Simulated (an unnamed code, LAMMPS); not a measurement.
## How settings change the result for ionic liquid triethylsulfonium Cl- at 400 K (115 atoms)

Aim: see how far forces, energy, pressure and gap of ionic liquid triethylsulfonium Cl- at 400 K (115 atoms) move when the settings change, and what each change costs. A setting counts as converged where the r.m.s. difference of forces stays under 1 % of the r.m.s. force.

Method: Kohn-Sham DFT, PBE+D4, PAW (set soft_2), plane waves, in the unnamed code.

### 1. Starting point

The cell holds 115 atoms: 30 C, 5 S, 75 H and 5 Cl. Its edges and angles: a = 10.614 Å, b = 10.614 Å, c = 10.614 Å, α = 90.0°, β = 90.0°, γ = 90.0°. 5 triethylsulfonium, 5 Cl- placed at random, at 1.07 g/cm³; overlaps pushed apart, then 10 ps at 700 K with Joung-Cheatham ions (J. Phys. Chem. B 112, 9020 (2008)); MMFF94 bonds, angles, torsions, charges and radii (Halgren, J. Comput. Chem. 17, 490 (1996)) in harmonic and 12-6 forms; charges of ions scaled by 0.8. Snapshot after 30 ps at 400 K and fixed volume.

Before any run, some limits are plain. The network of contacts between molecules at the start is that of the classical potential that made the cell, and needn't be the one that DFT or experiment would give. The density was typed from a rule of thumb and may lie off the real one at this temperature. Only the Γ point is sampled in the main run, in a cell whose shortest periodic width is 11 Å.

### 2. How the cell was made

A classical potential makes the cell.

This step: classical MD, Joung-Cheatham ions (J. Phys. Chem. B 112, 9020 (2008)); MMFF94 bonds, angles, torsions, charges and radii (Halgren, J. Comput. Chem. 17, 490 (1996)) in harmonic and 12-6 forms; charges of ions scaled by 0.8 (LAMMPS 22 Jul 2025 - Update 4).

File in.lmp:

```
# ionic liquid triethylsulfonium Cl-
units real
atom_style full
boundary p p p
bond_style harmonic
angle_style harmonic
dihedral_style opls
improper_style harmonic
special_bonds lj 0 0 0.5 coul 0 0 0.75
read_data data.lmp
neigh_modify delay 0 every 1 check yes one 4000
comm_modify cutoff 12.0
timestep 0.5
thermo_style custom step time temp pe press density
thermo_modify norm yes
# push overlapping molecules apart
pair_style soft 2.6
pair_coeff * * 0.0
variable a equal ramp(1,60)
fix ad all adapt 1 pair soft a * * v_a
velocity all create 700 533561 mom yes dist gaussian
fix lim all nve/limit 0.03
fix lan all langevin 700 700 50 533562 zero yes
thermo 1000
run 3000 post no
unfix ad
pair_style lj/cut/coul/long 9.0
pair_modify mix arithmetic tail yes
pair_coeff 1 1 0.0678 3.3680   # C
pair_coeff 2 2 0.2681 3.6400   # S
pair_coeff 3 3 0.0216 2.5400   # H
pair_coeff 4 4 0.0128 4.8305   # Cl
kspace_style pppm 1.0e-4
thermo 100
# [... 16 lines left out ...]
compute msd all msd com yes
thermo 7500
fix md all nvt temp 400 400 100
run 30000 post no
print "== T400: mean square displacement over the hold $(c_msd[4]:%.2f) A^2"
unfix md
uncompute msd
write_dump all custom T400.dump id type xs ys zs modify sort id
```

Launch:

```
> lmp -in in.lmp -log none -nocite
```

Numbers of over 12 decimals in the logs are rounded to 6 here.

Output:

```text
LAMMPS (22 Jul 2025 - Update 4)
Reading data file ...
  orthogonal box = (0 0 0) to (10.61446 10.61446 10.61446)
  115 atoms
  orthogonal box = (0 0 0) to (10.61446 10.61446 10.61446)
  105 bonds
  195 angles
  225 dihedrals
WARNING: Bond/angle/dihedral extent > half of periodic box length
   Step          Time           Temp          PotEng         Press         Density
         0   0              700            0.29855027     9323.3708      1.0740004
      1000   500            553.09243      2.3037608      35176.772      1.0740004
      2000   1000           585.94514      2.0529031      36481.782      1.0740004
      3000   1500           567.08824      2.1648095      26171.197      1.0740004
WARNING: Bond/angle/dihedral extent > half of periodic box length
PPPM initialization ...
WARNING: System is not charge neutral, net charge = -0.0003
  G vector (1/distance) = 0.2738805
  grid = 5 5 5
  estimated relative force accuracy = 3.1002788e-05
WARNING: Bond/angle/dihedral extent > half of periodic box length
   Step          Time           Temp          PotEng         Press         Density
      3000   1500           567.08824      2.4956382      66440.12       1.0740004
[... 17 lines left out ...]
WARNING: Bond/angle/dihedral extent > half of periodic box length
   Step          Time           Temp          PotEng         Press         Density
      2000   1000           600.73046     -0.50307177     21052.822      1.0740004
[... 5 lines left out ...]
WARNING: Bond/angle/dihedral extent > half of periodic box length
WARNING: Bond/angle/dihedral extent > half of periodic box length
   Step          Time           Temp          PotEng         Press         Density
[... 4 lines left out ...]
WARNING: Bond/angle/dihedral extent > half of periodic box length
WARNING: Bond/angle/dihedral extent > half of periodic box length
   Step          Time           Temp          PotEng         Press         Density
[... 2 lines left out ...]
     30000   29000          419.04217     -1.2583638      6196.011       1.0740004
     37500   36500          401.5051      -1.1979149      3221.0792      1.0740004
     45000   44000          370.1088      -1.0733127      21111.697      1.0740004
     47000   46000          397.88815     -1.1690452      5070.1304      1.0740004
WARNING: Bond/angle/dihedral extent > half of periodic box length
== T400: mean square displacement over the hold 4.63 A^2
```

The input also reads data.lmp (atoms, bonds and types; not printed here).

### 3. Plane-wave single point

The first run fixes the reference, at a cutoff of 420 eV.

File input.yaml:

```yaml
crystal:
  lattice:
    - [10.61446, 0.0, 0.0]
    - [0.0, 10.61446, 0.0]
    - [0.0, 0.0, 10.61446]
  atoms:
    - { symbol: C, position: [0.44482, 0.42683, 0.90034] }
    - { symbol: C, position: [0.30565, 0.45746, 0.87493] }
    - { symbol: S, position: [0.27702, 0.44918, 0.7072] }
    - { symbol: C, position: [0.09653, 0.44823, 0.71569] }
    - { symbol: C, position: [0.02634, 0.54088, 0.8019] }
    - { symbol: C, position: [0.3018, 0.61534, 0.6609] }
    - { symbol: C, position: [0.32968, 0.63017, 0.52272] }
    - { symbol: H, position: [0.46537, 0.40834, 0.0003] }
    - { symbol: H, position: [0.51192, 0.49873, 0.86401] }
    - { symbol: H, position: [0.45614, 0.33699, 0.85758] }
    - { symbol: H, position: [0.28549, 0.54725, 0.91654] }
    - { symbol: H, position: [0.24709, 0.38448, 0.92129] }
    - { symbol: H, position: [0.05307, 0.35272, 0.72841] }
    - { symbol: H, position: [0.05634, 0.47611, 0.61853] }
    - { symbol: H, position: [0.03474, 0.63697, 0.77691] }
    - { symbol: H, position: [0.04244, 0.52858, 0.90324] }
    - { symbol: H, position: [0.92804, 0.52565, 0.79927] }
    - { symbol: H, position: [0.22882, 0.68174, 0.69636] }
    - { symbol: H, position: [0.38371, 0.642, 0.71101] }
    - { symbol: H, position: [0.4062, 0.69852, 0.50104] }
    - { symbol: H, position: [0.24618, 0.65308, 0.4696] }
    - { symbol: H, position: [0.36528, 0.53413, 0.49707] }
    - { symbol: C, position: [0.68826, 0.47132, 0.36884] }
    - { symbol: C, position: [0.62515, 0.58252, 0.32928] }
    - { symbol: S, position: [0.598, 0.57494, 0.15944] }
    - { symbol: C, position: [0.56139, 0.74492, 0.16662] }
    - { symbol: C, position: [0.42649, 0.75856, 0.22027] }
    - { symbol: C, position: [0.75976, 0.60454, 0.09867] }
    - { symbol: C, position: [0.81532, 0.4694, 0.08927] }
    - { symbol: H, position: [0.66442, 0.39012, 0.31152] }
    - { symbol: H, position: [0.79014, 0.4789, 0.35805] }
    - { symbol: H, position: [0.66336, 0.4576, 0.46589] }
    - { symbol: H, position: [0.52459, 0.57326, 0.37585] }
    - { symbol: H, position: [0.67696, 0.67148, 0.35256] }
    - { symbol: H, position: [0.62514, 0.80183, 0.23228] }
    - { symbol: H, position: [0.56254, 0.77707, 0.07484] }
    - { symbol: H, position: [0.38187, 0.84462, 0.18747] }
    - { symbol: H, position: [0.36958, 0.6867, 0.17803] }
    - { symbol: H, position: [0.41196, 0.73584, 0.32352] }
    - { symbol: H, position: [0.76372, 0.65461, 0.00876] }
    - { symbol: H, position: [0.81965, 0.65934, 0.16438] }
    - { symbol: H, position: [0.89758, 0.47, 0.03391] }
    - { symbol: H, position: [0.83152, 0.42144, 0.17559] }
    - { symbol: H, position: [0.73918, 0.41594, 0.0412] }
    - { symbol: C, position: [0.5232, 0.0513, 0.84869] }
    - { symbol: C, position: [0.6044, 0.97639, 0.76406] }
    - { symbol: S, position: [0.69686, 0.86391, 0.87007] }
    - { symbol: C, position: [0.82362, 0.97647, 0.90158] }
    - { symbol: C, position: [0.92249, 0.90619, 0.98415] }
    - { symbol: C, position: [0.76662, 0.77795, 0.73969] }
    - { symbol: C, position: [0.66629, 0.6835, 0.69588] }
    - { symbol: H, position: [0.43804, 0.07392, 0.79694] }
    - { symbol: H, position: [0.50017, 0.99649, 0.92763] }
    - { symbol: H, position: [0.56892, 0.13667, 0.86804] }
    - { symbol: H, position: [0.54708, 0.91575, 0.70096] }
    - { symbol: H, position: [0.67445, 0.03728, 0.70993] }
    - { symbol: H, position: [0.79291, 0.05577, 0.95742] }
    - { symbol: H, position: [0.86679, 0.01998, 0.82386] }
    - { symbol: H, position: [0.00644, 0.95659, 0.99963] }
    - { symbol: H, position: [0.89175, 0.87048, 0.07757] }
    - { symbol: H, position: [0.94666, 0.82668, 0.92389] }
    - { symbol: H, position: [0.79135, 0.84565, 0.66711] }
    - { symbol: H, position: [0.8496, 0.72087, 0.7606] }
    - { symbol: H, position: [0.62734, 0.64541, 0.78308] }
    - { symbol: H, position: [0.70408, 0.60434, 0.64048] }
    - { symbol: H, position: [0.58754, 0.72953, 0.64614] }
    - { symbol: C, position: [0.08537, 0.95392, 0.29578] }
    - { symbol: C, position: [0.12439, 0.97124, 0.42631] }
    - { symbol: S, position: [0.07273, 0.11331, 0.50047] }
    - { symbol: C, position: [0.89297, 0.11404, 0.48271] }
    - { symbol: C, position: [0.84439, 0.18807, 0.3649] }
    - { symbol: C, position: [0.06949, 0.05714, 0.66092] }
    - { symbol: C, position: [0.20449, 0.07782, 0.71529] }
    - { symbol: H, position: [0.11209, 0.03603, 0.2372] }
    - { symbol: H, position: [0.98707, 0.9456, 0.28568] }
    - { symbol: H, position: [0.13112, 0.8709, 0.24906] }
    - { symbol: H, position: [0.22565, 0.97816, 0.44224] }
    - { symbol: H, position: [0.09127, 0.89217, 0.48459] }
    [... 31 atom lines left out ...]
    - { symbol: H, position: [0.19626, 0.58943, 0.25195] }
    - { symbol: Cl, position: [0.95719, 0.67527, 0.48533] }
    - { symbol: Cl, position: [0.24374, 0.80598, 0.95196] }
    - { symbol: Cl, position: [0.02897, 0.21076, 0.01988] }
    - { symbol: Cl, position: [0.52929, 0.95428, 0.43846] }
    - { symbol: Cl, position: [0.73948, 0.33851, 0.77628] }
kpoints:
  mp_grid: { grid: [1, 1, 1] }
hamiltonian:
  xc: pbe
  dispersion: d4
scf:
  occupations: { method: fermi_dirac, width: 0.025 }
output:
  forces: true
  stress: true
  populations: true
  dos:
    method: { smearing: { sigma: 0.08 } }
    de: 0.1
    projected: { site_lists: { C: [C], Cl: [Cl], H: [H], S: [S] } }
  eigenvalues: true
  write_density: true
  write_potential: true
  volumetric_format: npy
  elf: true
```

Launch:

```
> dft run input.yaml --threads 4 --pin off --max-ram 8192MiB --backend cpu --events-out ev --progress --plain --runs-dir out
```

Output:

```text
Engine: dft, x86_64-unknown-linux-gnu
Pseudopotentials: kind: paw
Pseudopotential: C, paw, valence charge 4, recommended cutoff 420 eV (normal), C.paw
Pseudopotential: S, paw, valence charge 6, recommended cutoff 420 eV (normal), S.paw
Pseudopotential: H, paw, valence charge 1, recommended cutoff 420 eV (normal), H.paw
Pseudopotential: Cl, paw, valence charge 7, recommended cutoff 420 eV (normal), Cl.paw
[... 5 lines on functional and potentials left out ...]
Crystal: 115 atoms, lattice volume = 1195.897 Å³
Basis set: ecut = 420 eV, 23439 PW (Γ), exchange–correlation on 144×144×144 points (8 copies of the dense FFT grid, shifted against one another)
Bands: 245, of which v1, the nominal top of the filled ones, is band 130 counted from 1 (129 counted from 0)
Symmetry: 1 space group operations
Space group: P1 (ITA 1), of the structure as read, at distance tolerance 1.1e-4 Å
k-points: 1
[... 9 lines on functional and potentials left out ...]
Initial density: superposition of atomic densities (neutral atoms: chi_scale 0, normalization atom), corrected by the library's trained network
Initial wavefunctions: pseudopotential atomic-orbital guess
Functional: x = pbe(κ = 0.804, μ = 0.219515), c = pbe(β = 0.066725)
SCF iter   1: F=—  HF=-18645.769021 eV  |F-HF|=—  |Δ(HF+E_count)|=         —  Δρ=4.97e-3  dr2=1.09e0  ethr=1.77e-3  ⟨swp⟩=5.0  Hψ=1021  notcnv=0  defer=86
preconditioner: auto → Resta (q_TF=auto, 2.116 Å⁻¹)  ε∞=2.4  [insulator: Δε(μ)=2.444 eV  Ē_g=14.603 eV  σ=0.025 eV  W_gap=1.00  n_scr=178 (ndim 8)  ℏωp=17.3 eV  f_vac=0.136  D(μ)=0.00/eV (n_scr^D=0)  ε∞_Penn≈2.4]
SCF iter   2: F=—  HF=-18645.451135 eV  |F-HF|=—  |Δ(HF+E_count)|=   3.18e-1  Δρ=2.57e-3  dr2=1.65e-1  ethr=4.18e-4  ⟨swp⟩=2.0  Hψ=299  notcnv=0  defer=107
SCF iter   3: F=—  HF=-18645.404903 eV  |F-HF|=—  |Δ(HF+E_count)|=   4.62e-2  Δρ=1.03e-3  dr2=2.53e-2  ethr=6.36e-5  ⟨swp⟩=3.0  Hψ=205  notcnv=0  defer=107
SCF iter   4: F=—  HF=-18645.400602 eV  |F-HF|=—  |Δ(HF+E_count)|=   4.30e-3  Δρ=4.31e-4  dr2=3.05e-3  ethr=9.72e-6  ⟨swp⟩=2.0  Hψ=380  notcnv=0  defer=107
SCF iter   5: F=—  HF=-18645.400427 eV  |F-HF|=—  |Δ(HF+E_count)|=   1.75e-4  Δρ=1.42e-4  dr2=3.27e-4  ethr=1.17e-6  ⟨swp⟩=2.0  Hψ=267  notcnv=0  defer=107
SCF iter   6: F=—  HF=-18645.400547 eV  |F-HF|=—  |Δ(HF+E_count)|=   1.20e-4  Δρ=3.57e-5  dr2=1.80e-5  ethr=1.26e-7  ⟨swp⟩=2.0  Hψ=267  notcnv=0  defer=107
SCF iter   7: F=—  HF=-18645.401576 eV  |F-HF|=—  |Δ(HF+E_count)|=   1.03e-3  Δρ=1.31e-5  dr2=2.92e-6  ethr=6.92e-9  ⟨swp⟩=2.0  Hψ=268  notcnv=0  defer=107
SCF iter   8: F=—  HF=-18645.401577 eV  |F-HF|=—  |Δ(HF+E_count)|=   7.66e-7  Δρ=3.90e-6  dr2=2.46e-7  ethr=1.12e-9  ⟨swp⟩=2.0  Hψ=263  notcnv=0  defer=107
SCF iter   9: F=-18645.401577 eV  HF=-18645.401577 eV  |F-HF|=1.34e-8  |Δ(HF+E_count)|=   1.91e-7  Δρ=1.27e-6  dr2=2.64e-8  ethr=3.85e-11  ⟨swp⟩=20.0  Hψ=2183  notcnv=0
SCF 1 converged in 9 iterations: F = -18645.401577 eV  dr2 = 2.64e-8
  greatest PAW one-centre occupation: 0.904 electrons in one spin orbital (limit 2), on the Cl atom at site 112 (counted from 0), in its partial waves of l = 0
WARN: The input density's exchange-correlation potential varies sharply where the density is thin. Do not read a vacuum level from v_tot or v_xc, or from such a field of the output density. On a cell that repeats whose density bears no net charge and no dipole along the vacuum's axis use v_es (v_loc + v_h of the components); [...]
SCF converged after 9 iterations
Free energy (F): -18645.401577 eV
Harris-Foulkes:  -18645.401577 eV  (|F-HF|=1.34e-8)
Internal energy: -18645.401577 eV  (E = F + TS)
E sigma→0 (E₀):  -18645.401577 eV
Fermi energy:    1.573772 eV
--- Per-component energies (eV) ---
  E_band       = -1758.539121
  E_kinetic    = 5114.226193
  E_local      = -12808.904420  (includes V_loc(G=0)·N_el)
  E_nonlocal   = 1227.059940
  E_hartree    = 4341.157762
  E_xc         = -3141.033437
  E_vxc        = -3705.450671  (∫ρ·V_xc dr)
  E_paw        = -9321.926071  (= ΣΔE_a)
  E_vpaw       = -267.684958  (= ΣTr[D̂ρ^β])
  E_aug_tail   = -0.101993  (compensation charges beyond the density's cutoff)
  E_ewald      = -4049.778208
  E_disp       = -6.101343  (pairwise vdW)
  E_smearing   = -0.000000  (= −TS)
  E_closure    = 0.000000  (closes the sum)
  Σ components = -18645.401577   (vs F -18645.401577, Δ=0.00e0)
--- Forces (eV/Å), atoms counted from 1 ---
  atom   1  C     -0.38500996     0.43423292     0.00189637
  atom   2  C      1.19002278    -0.86543763     1.07747852
  atom   3  S     -2.84253043     1.42430871     1.09688934
  atom   4  C     -2.15429357     0.28754911    -1.59913061
  atom   5  C      1.53857652    -0.79146611     1.14621500
  atom   6  C     -0.55242462     0.73378911     0.04839154
  atom   7  C      0.72308123    -1.15245092    -0.21757814
  atom   8  H     -0.30311481     0.43095668    -0.10540128
  atom   9  H     -0.31008041    -0.63547385     0.08248468
  atom  10  H      1.07409723    -0.88307353    -0.69391906
  atom  11  H     -0.80060037     1.15871430    -0.22571984
  atom  12  H     -0.21224688     0.10599853    -0.45849737
  atom  13  H      1.11182615     0.26816993     0.34523754
  atom  14  H      1.17486119    -0.20490019     0.72507128
[...]
atom 114  Cl    -0.04944995     0.19452088     0.07475127
  atom 115  Cl    -0.08176955    -0.14963130    -0.22977541
  max |Σ_I F_I| component: 4.35e-5 eV/Å
--- Stress (GPa, compression-positive) ---
        0.576566      -1.463123       0.837543
       -1.463122       0.216888       0.345671
        0.837543       0.345671       0.819925
  P = ⅓ Tr σ = 0.5378 GPa (5.378 kbar)
--- Band table (eV) ---
  k-point 0: bands = ["-17.5670", "-17.4758", "-17.3284", "-17.1914", [... 229 levels ...], "10.5886", "10.6398", "10.7120", "10.7981", "10.8395", "10.8575", "10.9077", "10.9853", "11.0467", "11.0781", "11.1533", "11.1652"]
--- Löwdin populations: 115 sites ---
  site symbol       q [e]
     0      C      4.4374
     1      C      4.3707
     2      S      5.2705
[...]
114     Cl      7.7995
  spilling = 0.013156 (of n_electrons = 260.000000)
```

Wall time 4.5 s (4 threads of AMD EPYC 9R45, shared host); peak memory 1.3 GiB; 17 s of CPU time.

The program notes that the exchange-correlation potential is rough where the density is thin.

Numbers from this run:

```yaml
free_energy: -18645.4016 eV
free_energy_per_atom: -162.1339 eV/atom
scf_cycles: 9
pressure: 0.5378 GPa
r_m_s_force_component: 0.9243 eV/Å
longest_force: 4.755 eV/Å
fermi_energy: 1.574 eV
spacing_of_highest_filled_and_lowest_empty_level: 1.562 eV
spilling_of_the_projection: 0.01316
```

The r.m.s. force component of 0.92 eV/Å and the pressure of 0.54 GPa set the scale for the differences below.

### 4. Dispersion D3(BJ)+ATM

One dispersion term is swapped for another; the reference holds D4. Such a term doesn't depend on the density, so the levels stay.

This step: Kohn-Sham DFT, PBE+D3(BJ) with three-body term, PAW (set soft_2), plane waves (unnamed code).

input.yaml, the sections that differ from step 3:

```yaml
hamiltonian:
  xc: pbe
  dispersion: d3bjatm
output:
  forces: true
  stress: true
  populations: true
  dos:
    method: { smearing: { sigma: 0.15 } }
    de: 0.1
    projected: { site_lists: { C: [C], Cl: [Cl], H: [H], S: [S] } }
  eigenvalues: true
# crystal, kpoints, scf: as in step 3
```

Output:

```text
[...]
Crystal: 115 atoms, lattice volume = 1195.897 Å³
Basis set: ecut = 420 eV, 23439 PW (Γ), exchange–correlation on 144×144×144 points (8 copies of the dense FFT grid, shifted against one another)
Bands: 245, of which v1, the nominal top of the filled ones, is band 130 counted from 1 (129 counted from 0)
Symmetry: 1 space group operations
[...]
k-points: 1
[...]
SCF iter   1: F=—  HF=-18646.149745 eV  |F-HF|=—  |Δ(HF+E_count)|=         —  Δρ=4.97e-3  dr2=1.09e0  ethr=1.77e-3  ⟨swp⟩=5.0  Hψ=1021  notcnv=0  defer=86
[...]
SCF iter   8: F=—  HF=-18645.782300 eV  |F-HF|=—  |Δ(HF+E_count)|=   7.66e-7  Δρ=3.90e-6  dr2=2.46e-7  ethr=1.12e-9  ⟨swp⟩=2.0  Hψ=263  notcnv=0  defer=107
SCF iter   9: F=-18645.782300 eV  HF=-18645.782300 eV  |F-HF|=1.35e-8  |Δ(HF+E_count)|=   1.91e-7  Δρ=1.27e-6  dr2=2.64e-8  ethr=3.85e-11  ⟨swp⟩=15.0  Hψ=1646  notcnv=0
SCF 1 converged in 9 iterations: F = -18645.782300 eV  dr2 = 2.64e-8
[...]
SCF converged after 9 iterations
Free energy (F): -18645.782300 eV
[...]
Internal energy: -18645.782300 eV  (E = F + TS)
E sigma→0 (E₀):  -18645.782300 eV
Fermi energy:    1.573772 eV
[...]
Σ components = -18645.782300   (vs F -18645.782300, Δ=0.00e0)
--- Forces (eV/Å), atoms counted from 1 ---
  atom   1  C     -0.38028357     0.42984416     0.00431548
  atom   2  C      1.18810816    -0.86505226     1.08108176
  atom   3  S     -2.84123681     1.42553428     1.09913499
  atom   4  C     -2.15807704     0.28795817    -1.59815950
[...]
atom 115  Cl    -0.08453875    -0.14895087    -0.23105182
  max |Σ_I F_I| component: 4.05e-5 eV/Å
--- Stress (GPa, compression-positive) ---
        0.525193      -1.461010       0.838195
       -1.461009       0.170170       0.345118
        0.838195       0.345118       0.769218
  P = ⅓ Tr σ = 0.4882 GPa (4.882 kbar)
--- Band table (eV) ---
[...]
--- Löwdin populations: 115 sites ---
  site symbol       q [e]
     0      C      4.4374
     1      C      4.3707
     2      S      5.2705
[...]
114     Cl      7.7995
  spilling = 0.013156 (of n_electrons = 260.000000)
```

The job ended after 4.2 s (4 threads; peak memory 1.3 GiB).

Forces differ from the reference by 2.6 meV/Å r.m.s., 0.29 % of their size; the pressure by -0.050 GPa.

(Continued in part 2 of 4.)

[Logs are printed without paths, hosts, clocks, repeated set-up lines and the standing remarks that a program may print on its own settings, such as how far it seeks lower states.]

[Hosts, paths, dates, database ids (printed as entryN), source tags and the programs' standing remarks are cut or masked in the printed files.]

[The MMFF94 radii named for the starting cell were scaled by 0.96; in molecules described by MMFF94, hydrogen bound to N, O or S took a small fixed 12-6 site in their place.]
